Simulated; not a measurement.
## Charge state −1 of S_Cl in KCl (Fm-3m)

Aim: the structure, spin and electronic states of S_Cl in KCl (Fm-3m) with charge −1. The model is a cell of 64 host atoms with 1 Cl taken out and 1 S put in.

Calculated with an electronic-structure code; plane-wave PAW DFT, PBE; relaxation and single points of a defect supercell at fixed charge in a uniform background.

**1. The structure**

The cell holds 64 atoms: 32 K, 31 Cl and 1 S. Its edges and angles: a = 12.757 Å, b = 12.757 Å, c = 12.757 Å, α = 90.0°, β = 90.0°, γ = 90.0°. It derives from KCl (space group Fm-3m). Nearest the centre at fractional (0.250, 0.500, 0.500): S31 at 0.00 Å, K28 at 3.19 Å, K27 at 3.19 Å, K12 at 3.19 Å, K19 at 3.19 Å, K25 at 3.19 Å, K57 at 3.19 Å, Cl32 at 4.51 Å. The cell carries charge −1.

Structure file:

```xyz
64
Lattice="12.7571 0.0000 0.0000 0.0000 12.7571 0.0000 0.0000 0.0000 12.7571" Properties=species:S:1:pos:R:3 pbc="T T T"
K     0.0000    0.0000    0.0000
K     0.0000    3.1893    3.1893
K     3.1893    0.0000    3.1893
K     3.1893    3.1893    0.0000
Cl    0.0000    0.0000    3.1893
Cl    0.0000    3.1893    0.0000
Cl    3.1893    0.0000    0.0000
Cl    3.1893    3.1893    3.1893
K     0.0000    0.0000    6.3786
K     0.0000    3.1893    9.5679
K     3.1893    0.0000    9.5679
K     3.1893    3.1893    6.3786
Cl    0.0000    0.0000    9.5679
Cl    0.0000    3.1893    6.3786
Cl    3.1893    0.0000    6.3786
Cl    3.1893    3.1893    9.5679
K     0.0000    6.3786    0.0000
K     0.0000    9.5679    3.1893
K     3.1893    6.3786    3.1893
K     3.1893    9.5679    0.0000
Cl    0.0000    6.3786    3.1893
Cl    0.0000    9.5679    0.0000
Cl    3.1893    6.3786    0.0000
Cl    3.1893    9.5679    3.1893
K     0.0000    6.3786    6.3786
K     0.0000    9.5679    9.5679
K     3.1893    6.3786    9.5679
K     3.1893    9.5679    6.3786
Cl    0.0000    6.3786    9.5679
Cl    0.0000    9.5679    6.3786
S     3.1893    6.3786    6.3786
Cl    3.1893    9.5679    9.5679
K     6.3786    0.0000    0.0000
K     6.3786    3.1893    3.1893
K     9.5679    0.0000    3.1893
K     9.5679    3.1893    0.0000
Cl    6.3786    0.0000    3.1893
Cl    6.3786    3.1893    0.0000
Cl    9.5679    0.0000    0.0000
Cl    9.5679    3.1893    3.1893
K     6.3786    0.0000    6.3786
K     6.3786    3.1893    9.5679
K     9.5679    0.0000    9.5679
K     9.5679    3.1893    6.3786
Cl    6.3786    0.0000    9.5679
Cl    6.3786    3.1893    6.3786
Cl    9.5679    0.0000    6.3786
Cl    9.5679    3.1893    9.5679
K     6.3786    6.3786    0.0000
K     6.3786    9.5679    3.1893
K     9.5679    6.3786    3.1893
K     9.5679    9.5679    0.0000
Cl    6.3786    6.3786    3.1893
Cl    6.3786    9.5679    0.0000
Cl    9.5679    6.3786    0.0000
Cl    9.5679    9.5679    3.1893
K     6.3786    6.3786    6.3786
K     6.3786    9.5679    9.5679
K     9.5679    6.3786    9.5679
K     9.5679    9.5679    6.3786
Cl    6.3786    6.3786    9.5679
Cl    6.3786    9.5679    6.3786
Cl    9.5679    6.3786    6.3786
Cl    9.5679    9.5679    9.5679
```

The host's dielectric constants go in as inputs: 2.28 for the electrons alone, 5.57 with the ions, from a response run on this crystal (DFPT, PBE) at that run's own cell.

The cell's shortest repeat is 12.8 Å.

**2. Relaxation, PBE**

Random displacements of about 0.03 Å break the site symmetry at the start, so that the relaxation can reach a distorted minimum if there is one. Forces are taken at the zone centre alone. The cell holds 1 electron more than the neutral one, with a uniform background that keeps it neutral on the whole.

qm1.relax_smeared/input.yaml reads:

```yaml
crystal:
  lattice:
    - [6.37857113, 0.0, 0.0]
    - [0.0, 6.37857113, 0.0]
    - [0.0, 0.0, 6.37857113]
  atoms:
    - { symbol: K, position: [0.0, 0.0, 0.0] }
    - { symbol: K, position: [0.0, 0.5, 0.5] }
    - { symbol: K, position: [0.5, 0.0, 0.5] }
    - { symbol: K, position: [0.5, 0.5, 0.0] }
    - { symbol: Cl, position: [0.0, 0.0, 0.5] }
    - { symbol: Cl, position: [0.0, 0.5, 0.0] }
    - { symbol: Cl, position: [0.5, 0.0, 0.0] }
    - { symbol: Cl, position: [0.5, 0.5, 0.5] }
  supercell: [2, 2, 2]
  defects: [{ substitution: { at: 30, symbol: S } }]
total_charge: -1
basis:
  ecutwfc: 420
  xc_grid: 2
hamiltonian:
  xc: pbe
  pseudopotentials: { kind: paw, paw: { folder: soft_1 } }
kpoints:
  mp_grid: { grid: [1, 1, 1] }
scf:
  occupations: { method: fermi_dirac, width: 0.01 }
  max_iter: 60
output:
  forces: true
  charged_corrections: { epsilon: 2.28, static_epsilon: 5.57 }
relax:
  f_tol: 0.008
  max_steps: 80
  random_displacement: { amplitude: 0.03, seed: 5 }
checkpoint:
  write: "../qm1.relax_smeared.run"
  compress: false
  write_wavefunctions: true
  write_every: 100000
```

The run is started by

```bash
dft run input.yaml --threads 4 --pin off --max-ram 7536MiB --backend cpu --events-out ev --progress --plain --runs-dir out
```

Numbers of over 12 decimals in the logs are rounded to 6 here.

Output:

```text
[... repeated set-up lines and file paths are left out, and long positions are rounded to six places ...]
Engine: dft, aarch64-unknown-linux-gnu
Pseudopotentials: kind: paw
Pseudopotential: K, paw, valence charge 9, recommended cutoff 420 eV (normal), soft_1/K.paw
Pseudopotential: Cl, paw, valence charge 7, recommended cutoff 420 eV (normal), soft_1/Cl.paw
Pseudopotential: S, paw, valence charge 6, recommended cutoff 420 eV (normal), soft_1/S.paw
Functional definition: PBE
  parameter kappa = 0.804
  parameter beta = 0.066725
  exchange = pbe_x(kappa = kappa, mu = beta*pi^2/3)
  correlation = pbe_c(beta = beta)
Crystal: 64 atoms, lattice volume = 2076.157 Å³
Basis set: ecut = 420 eV, 40651 PW (Γ), exchange–correlation on 180×180×180 points (8 copies of the dense FFT grid, shifted against one another)
Bands: 320, of which v1, the nominal top of the filled ones, is band 256 counted from 1 (255 counted from 0)
Symmetry: 1 space group operations
k-points: 1
Non-local potential: K, projectors of the file, l = 0: 3, l = 1: 2, l = 2: 2
Non-local potential: Cl, projectors of the file, l = 0: 2, l = 1: 2, l = 2: 1
Non-local potential: S, projectors of the file, l = 0: 2, l = 1: 2, l = 2: 1
PAW form: soft (Blöchl's): semilocal exchange-correlation on the pseudo side does not see the compensation charge
PAW one-centre angular grid: K, 110 points (default); XC on 64 Gauss nodes
PAW one-centre angular grid: Cl, 110 points (default); XC on 64 Gauss nodes
PAW one-centre angular grid: S, 110 points (default); XC on 64 Gauss nodes
Initial density: superposition of atomic densities (chi_scale 0.1, normalization cell, long waves kept (reshape's long-wave potential 0.19 eV rms))
Initial wavefunctions: pseudopotential atomic-orbital guess
Functional: x = pbe(κ = 0.804, μ = 0.219515), c = pbe(β = 0.066725)
SCF iter   1: F=—  HF=-83723.829699 eV  |F-HF|=—  |Δ(HF+E_count)|=         —  Δρ=4.44e-2  dr2=7.23e1  ethr=3.10e-3  ⟨swp⟩=8.0  Hψ=1442  notcnv=0  defer=21
preconditioner: auto → Resta (q_TF=auto, 2.161 Å⁻¹)  ε∞=2.5  [insulator: Δε(μ)=3.489 eV  Ē_g=14.043 eV  σ=0.010 eV  W_gap=1.00  n_scr=364 (ndim 8)  ℏωp=17.2 eV  f_vac=0.000  D(μ)=0.00/eV (n_scr^D=0)  ε∞_Penn≈2.5]
SCF iter   2: F=—  HF=-83697.939061 eV  |F-HF|=—  |Δ(HF+E_count)|=    2.59e1  Δρ=1.29e-2  dr2=8.29e0  ethr=3.10e-3  ⟨swp⟩=4.0  Hψ=650  notcnv=0  defer=55
SCF iter   3: F=—  HF=-83695.087222 eV  |F-HF|=—  |Δ(HF+E_count)|=    2.85e0  Δρ=5.74e-3  dr2=1.11e0  ethr=1.62e-3  ⟨swp⟩=3.0  Hψ=574  notcnv=0  defer=55
SCF iter   4: F=—  HF=-83695.107595 eV  |F-HF|=—  |Δ(HF+E_count)|=   2.04e-2  Δρ=9.26e-4  dr2=3.33e-2  ethr=2.17e-4  ⟨swp⟩=3.0  Hψ=496  notcnv=0  defer=55
SCF iter   5: F=—  HF=-83695.149762 eV  |F-HF|=—  |Δ(HF+E_count)|=   4.22e-2  Δρ=3.80e-4  dr2=3.63e-3  ethr=6.51e-6  ⟨swp⟩=4.0  Hψ=497  notcnv=0  defer=55
SCF iter   6: F=—  HF=-83695.155976 eV  |F-HF|=—  |Δ(HF+E_count)|=   6.21e-3  Δρ=1.73e-4  dr2=1.24e-3  ethr=7.08e-7  ⟨swp⟩=3.0  Hψ=571  notcnv=0  defer=55
SCF iter   7: F=—  HF=-83695.156594 eV  |F-HF|=—  |Δ(HF+E_count)|=   6.19e-4  Δρ=3.51e-5  dr2=2.39e-5  ethr=2.42e-7  ⟨swp⟩=3.0  Hψ=375  notcnv=0  defer=55
SCF iter   8: F=—  HF=-83695.156655 eV  |F-HF|=—  |Δ(HF+E_count)|=   6.03e-5  Δρ=1.07e-5  dr2=2.60e-6  ethr=4.66e-9  ⟨swp⟩=3.0  Hψ=490  notcnv=0  defer=55
SCF iter   9: F=-83695.156659 eV  HF=-83695.156659 eV  |F-HF|=7.93e-8  |Δ(HF+E_count)|=   4.64e-6  Δρ=2.49e-6  dr2=1.45e-7  ethr=3.13e-10  ⟨swp⟩=4.0  Hψ=901  notcnv=0
SCF 1 converged in 9 iterations: F = -83695.156659 eV  dr2 = 1.45e-7
  greatest PAW one-centre occupation: 0.987 electrons in one spin orbital (limit 2), on the K atom at site 56 (counted from 0), in its partial waves of l = 0
relax step   1: F+E_penalty+E_count = -83695.15665934 eV  Δ(F+E_penalty+E_count) = +0.000e0 eV  max|allowed force component| = 4.916e-1 eV/Å  Δτ_max = 0.0000 Å  (9 SCF iters, dr2 threshold 1.60e-6 eV, accepted)
[... the SCF cycles and remarks between the steps are left out from here to the last step ...]
relax step   2: F+E_penalty+E_count = -83695.55441715 eV  Δ(F+E_penalty+E_count) = -3.978e-1 eV  max|allowed force component| = 4.431e-2 eV/Å  Δτ_max = 0.1530 Å  (7 SCF iters, dr2 threshold 1.51e-5 eV, accepted)
relax step   3: F+E_penalty+E_count = -83695.56396234 eV  Δ(F+E_penalty+E_count) = -9.545e-3 eV  max|allowed force component| = 2.087e-2 eV/Å  Δτ_max = 0.0162 Å  (6 SCF iters, dr2 threshold 1.23e-7 eV, accepted)
SCF iter   1: F=—  HF=-83695.567588 eV  |F-HF|=—  |Δ(HF+E_count)|=         —  Δρ=3.88e-4  dr2=4.33e-3  ethr=1.02e-5  ⟨swp⟩=5.0  Hψ=735  notcnv=0  defer=58
SCF iter   2: F=—  HF=-83695.566287 eV  |F-HF|=—  |Δ(HF+E_count)|=   1.30e-3  Δρ=1.51e-4  dr2=6.48e-4  ethr=8.46e-7  ⟨swp⟩=2.0  Hψ=560  notcnv=0  defer=58
SCF iter   3: F=—  HF=-83695.566087 eV  |F-HF|=—  |Δ(HF+E_count)|=   2.00e-4  Δρ=4.06e-5  dr2=2.94e-5  ethr=1.27e-7  ⟨swp⟩=2.0  Hψ=455  notcnv=0  defer=58
SCF iter   4: F=—  HF=-83695.566735 eV  |F-HF|=—  |Δ(HF+E_count)|=   6.47e-4  Δρ=1.08e-5  dr2=2.58e-6  ethr=5.73e-9  ⟨swp⟩=2.0  Hψ=518  notcnv=0  defer=58
SCF iter   5: F=—  HF=-83695.566736 eV  |F-HF|=—  |Δ(HF+E_count)|=   1.50e-6  Δρ=3.44e-6  dr2=1.99e-7  ethr=5.05e-10  ⟨swp⟩=2.0  Hψ=486  notcnv=0  defer=58
SCF iter   6: F=-83695.566736 eV  HF=-83695.566736 eV  |F-HF|=9.49e-9  |Δ(HF+E_count)|=   3.63e-7  Δρ=8.90e-7  dr2=2.60e-8  ethr=1.25e-11  ⟨swp⟩=5.0  Hψ=1146  notcnv=0
SCF 4 converged in 6 iterations: F = -83695.566736 eV  dr2 = 2.60e-8
relax step   4: F+E_penalty+E_count = -83695.56673639 eV  Δ(F+E_penalty+E_count) = -2.774e-3 eV  max|allowed force component| = 1.228e-3 eV/Å  Δτ_max = 0.0123 Å  (6 SCF iters, accepted)
NSCF: frozen V_eff on 1 k-points
the band table was solved once a step of the walk had ended and its energy, with any forces and stress, was formed, with the checks that follow a solve (1494 applications of the Hamiltonian). They found nothing against the state; [...]
SCF converged after 6 iterations
Free energy (F): -83695.566736 eV
Harris-Foulkes:  -83695.566736 eV  (|F-HF|=9.49e-9)
Internal energy: -83695.566736 eV  (E = F + TS)
E sigma→0 (E₀):  -83695.566736 eV
Fermi energy:    4.463832 eV
--- Per-component energies (eV) ---
  E_band       = -4347.176651
  E_kinetic    = 13027.694839
  E_local      = -27046.384185  (includes V_loc(G=0)·N_el)
  E_nonlocal   = 1406.897743
  E_hartree    = 9168.759218
  E_xc         = -7790.298053
  E_vxc        = -9032.102608  (∫ρ·V_xc dr)
  E_paw        = -46070.542071  (= ΣΔE_a)
  E_vpaw       = -1040.804243  (= ΣTr[D̂ρ^β])
  E_aug_tail   = 0.003224  (compensation charges beyond the density's cutoff)
  E_ewald      = -26391.697451
  E_smearing   = -0.000000  (= −TS)
  E_closure    = -0.000000  (closes the sum)
  E_deformation_potential = -9.528975  (in the stress; not in F)
  Σ components = -83695.566736   (vs F -83695.566736, Δ=0.00e0)
--- Forces (eV/Å), atoms counted from 1 ---
  atom   1  K      0.00092214     0.00041361    -0.00069992
  atom   2  K     -0.00061769    -0.00016549    -0.00036364
  [... 9 atoms left out ...]
  atom  12  K     -0.00044152     0.00004215    -0.00030293
  [... 1 atom left out ...]
  atom  14  Cl     0.00069074     0.00021350     0.00034506
  [... 4 atoms left out ...]
  atom  19  K     -0.00033346    -0.00038161    -0.00086176
  [... 4 atoms left out ...]
  atom  24  Cl    -0.00040889     0.00094811     0.00065293
  atom  25  K     -0.00071923     0.00025041     0.00059236
  [... 1 atom left out ...]
  atom  27  K     -0.00027055    -0.00008650     0.00038859
  atom  28  K      0.00009429     0.00029274    -0.00113095
  [... 1 atom left out ...]
  atom  30  Cl     0.00035905    -0.00031338     0.00020376
  atom  31  S      0.00038069    -0.00001091    -0.00018882
  [... 25 atoms left out ...]
  atom  57  K      0.00110705    -0.00015829    -0.00052963
  [... 7 atoms left out ...]
  max |Σ_I F_I| component: 5.71e-5 eV/Å
--- Charged-cell corrections in eV (Makov–Payne, q = -1.000 e, ε = 5.570) ---
  F (periodic)     = -83695.566736  (uncorrected; the corrections below are reported, never added to it)
  E_corr1          = +0.287487  (monopole, q²α_M/2εL)
  F Makov-Payne    = -83695.279249  (F + E_corr1; no measured alignment; for a localised charge, not one spread in a band: unchecked)
  no potential alignment in this run, which stands beside a crystal: run the host's input off dft write-host-input, and read the two finished runs by dft place-levels (neither reads a slab, a wire or a sheet, whose cell leaves a vacuum)
--- Band table (eV) ---
  k-point 0: bands = ["-26.8522", "-26.8494", "-26.8492", "-26.8492", [... 312 left out ...] "8.9151", "8.9152", "8.9764", "9.0593"]
--- Relaxed structure (4 steps of the walk, 4 accepted, 0 SCFs on fresh bases) ---
  F+E_penalty+E_count = -83695.56673639 eV   max|allowed force component| = 1.228e-3 eV/Å
  atoms:
    - { symbol: K, position: [0.000880, -6.84479712467122e-6, -0.000217] }
    - { symbol: K, position: [0.001713, 0.251619, 0.251340] }
    [... 9 atoms left out ...]
    - { symbol: K, position: [0.250087, 0.261260, 0.499754] }
    [... 1 atom left out ...]
    - { symbol: Cl, position: [-0.004561, 0.245419, 0.499718] }
    [... 4 atoms left out ...]
    - { symbol: K, position: [0.250106, 0.500036, 0.261072] }
    [... 4 atoms left out ...]
    - { symbol: Cl, position: [0.250107, 0.754544, 0.245144] }
    - { symbol: K, position: [0.011356, 0.499996, 0.499734] }
    [... 1 atom left out ...]
    - { symbol: K, position: [0.250077, 0.500012, 0.738519] }
    - { symbol: K, position: [0.250081, 0.738748, 0.499821] }
    [... 1 atom left out ...]
    - { symbol: Cl, position: [-0.004524, 0.754644, 0.499762] }
    - { symbol: S, position: [0.250056, 0.500007, 0.499799] }
    [... 25 atoms left out ...]
    - { symbol: K, position: [0.488769, 0.500030, 0.499807] }
    [... 7 atoms left out ...]
```

It took 62 s on 4 threads of Arm Neoverse V1, shared host; peak memory 2.2 GiB; 4 min of CPU time.

Relaxation path:

```
step  energy less that of the first step (eV)  largest force component (eV/Å)
   1                                   0.0000                          0.4916
   2                                  -0.3978                          0.0443
   3                                  -0.4073                          0.0209
   4                                  -0.4101                          0.0012
```

The atoms that moved most (Å, from the sites as typed, ahead of the random displacement, the mean shift of all atoms taken out):

| atom | dx | dy | dz | length |
| --- | --- | --- | --- | --- |
| K57 | -0.144 | 0.000 | 0.001 | 0.144 |
| K19 | 0.000 | 0.000 | 0.144 | 0.144 |
| K28 | 0.000 | -0.144 | 0.001 | 0.144 |
| K25 | 0.144 | 0.000 | 0.000 | 0.144 |
| K27 | 0.000 | 0.000 | -0.143 | 0.143 |
| K12 | 0.000 | 0.143 | 0.000 | 0.143 |
| Cl14 | -0.059 | -0.059 | -0.001 | 0.083 |
| Cl30 | -0.059 | 0.059 | 0.000 | 0.083 |

The largest force component ends at 0.0012 eV/Å, within the tolerance of 0.008 eV/Å. The energy fell by 0.41 eV, counted from the randomly displaced start.

Neighbours of S31 at the end:

```csv
atom,distance (Å)
K25,3.045
K57,3.045
K27,3.045
K19,3.045
K28,3.046
K12,3.046
Cl16,4.592
Cl32,4.593
Cl46,4.593
Cl29,4.593
Cl61,4.593
Cl21,4.593
Cl24,4.593
Cl62,4.593
Cl14,4.593
Cl30,4.593
```

(Continued in part 2 of 2.)

[Logs are printed without paths, hosts, clocks, repeated set-up lines and the standing remarks that a program may print on its own settings, such as how far it seeks lower states.]

[Hosts, paths, dates, database ids (printed as entryN), source tags and the programs' standing remarks are cut or masked in the printed files.]

[A defect's name tells the site on which it was built; relaxed atoms can leave that site.]

[For some hosts the program warned that the k-mesh of the response run may be too coarse for force constants and the static dielectric constant; such warnings are not shown here.]
